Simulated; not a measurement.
Consider SnO (model structure).

The cell holds 4 atoms: 2 Sn and 2 O. Cell: a = 5.115 Å, b = 3.367 Å, c = 17.340 Å, α = 90.0°, β = 90.0°, γ = 90.0°. All S replaced by O in a single layer of SnS. Vacuum lies along c.

```xyz
4
Lattice="5.1155 0.0000 0.0000 0.0000 3.3670 0.0000 0.0000 0.0000 17.3400" Properties=species:S:1:pos:R:3
Sn   -0.6275    0.0000    9.8381
Sn    1.9302    1.6835    7.5019
O     1.1345    0.0000    8.6071
O     3.6922    1.6835    8.7329
```

Computed with an electronic-structure code: DFT, PBE, plane-wave PAW, default files, scalar-relativistic, independent-particle optical response without local fields. Settings: response mesh 10×14×1, line width 0.05 eV, cutoff 420 eV, fixed occupations, geometry relaxed. Values taken over the cell's volume include its vacuum. The atoms keep their fractional positions in the strained cell; they aren't relaxed. Excitons and phonon-assisted transitions are missing, and so are local fields; PBE gaps are as a rule too small, which pulls the onset down and the polarisability up.

Question: Give the Im polarisability per area against photon energy at this level of theory.

Light drives vertical transitions, so the absorption sets in only above the least direct gap, 2.81 eV, apart from the broadening. Distinct peaks of the Im polarisability per area (E ∥ x) stand at 3.30, 4.30, 6.50 and 8.65 eV; the one at 4.3 eV is strongest. It passes 3 % of its top at 3 eV.

The Im polarisability per area has structure finer than the step of the table below, so its rows give means over 0.5 eV, whole bins alone (the curve runs from 0 to 12 eV). Peaks (eV: height): E ∥ x 3.30: 4.00, 4.30: 4.27, 6.50: 2.96, 8.65: 1.50; E ∥ y 3.50: 9.81, 5.60: 3.39.

The Im polarisability per area by photon energy; means over each step:

| photon energy (eV) | E ∥ x (Å) | E ∥ y (Å) |
| --- | --- | --- |
| 2.5 | 0 | 0 |
| 3.0 | 0.880 | 3.12 |
| 3.5 | 3.39 | 7.16 |
| 4.0 | 2.98 | 3.23 |
| 4.5 | 2.79 | 1.69 |
| 5.0 | 2.08 | 1.46 |
| 5.5 | 1.75 | 2.54 |
| 6.0 | 1.17 | 1.83 |
| 6.5 | 2.10 | 1.94 |
| 7.0 | 1.94 | 2.12 |
| 7.5 | 0.780 | 1.23 |
| 8.0 | 0.503 | 1.03 |
| 8.5 | 0.954 | 0.972 |
| 9.0 | 1.03 | 1.35 |
| 9.5 | 0.753 | 1.22 |
| 10.0 | 0.895 | 0.799 |
| 10.5 | 0.957 | 0.722 |
| 11.0 | 0.807 | 0.582 |
| 11.5 | 0.756 | 0.568 |

The run (SCF and optical response, PBE, SnO, 4 atoms, k-mesh 5×8×1, cutoff 420 eV, dense mesh 10×14×1) took 76 s on 4 threads of Arm Neoverse V1, shared host.

[Logs are printed without paths, hosts, clocks, repeated set-up lines and the standing remarks that a program may print on its own settings, such as how far it seeks lower states.]

[Hosts, paths, dates, database ids (printed as entryN), source tags and the programs' standing remarks are cut or masked in the printed files.]
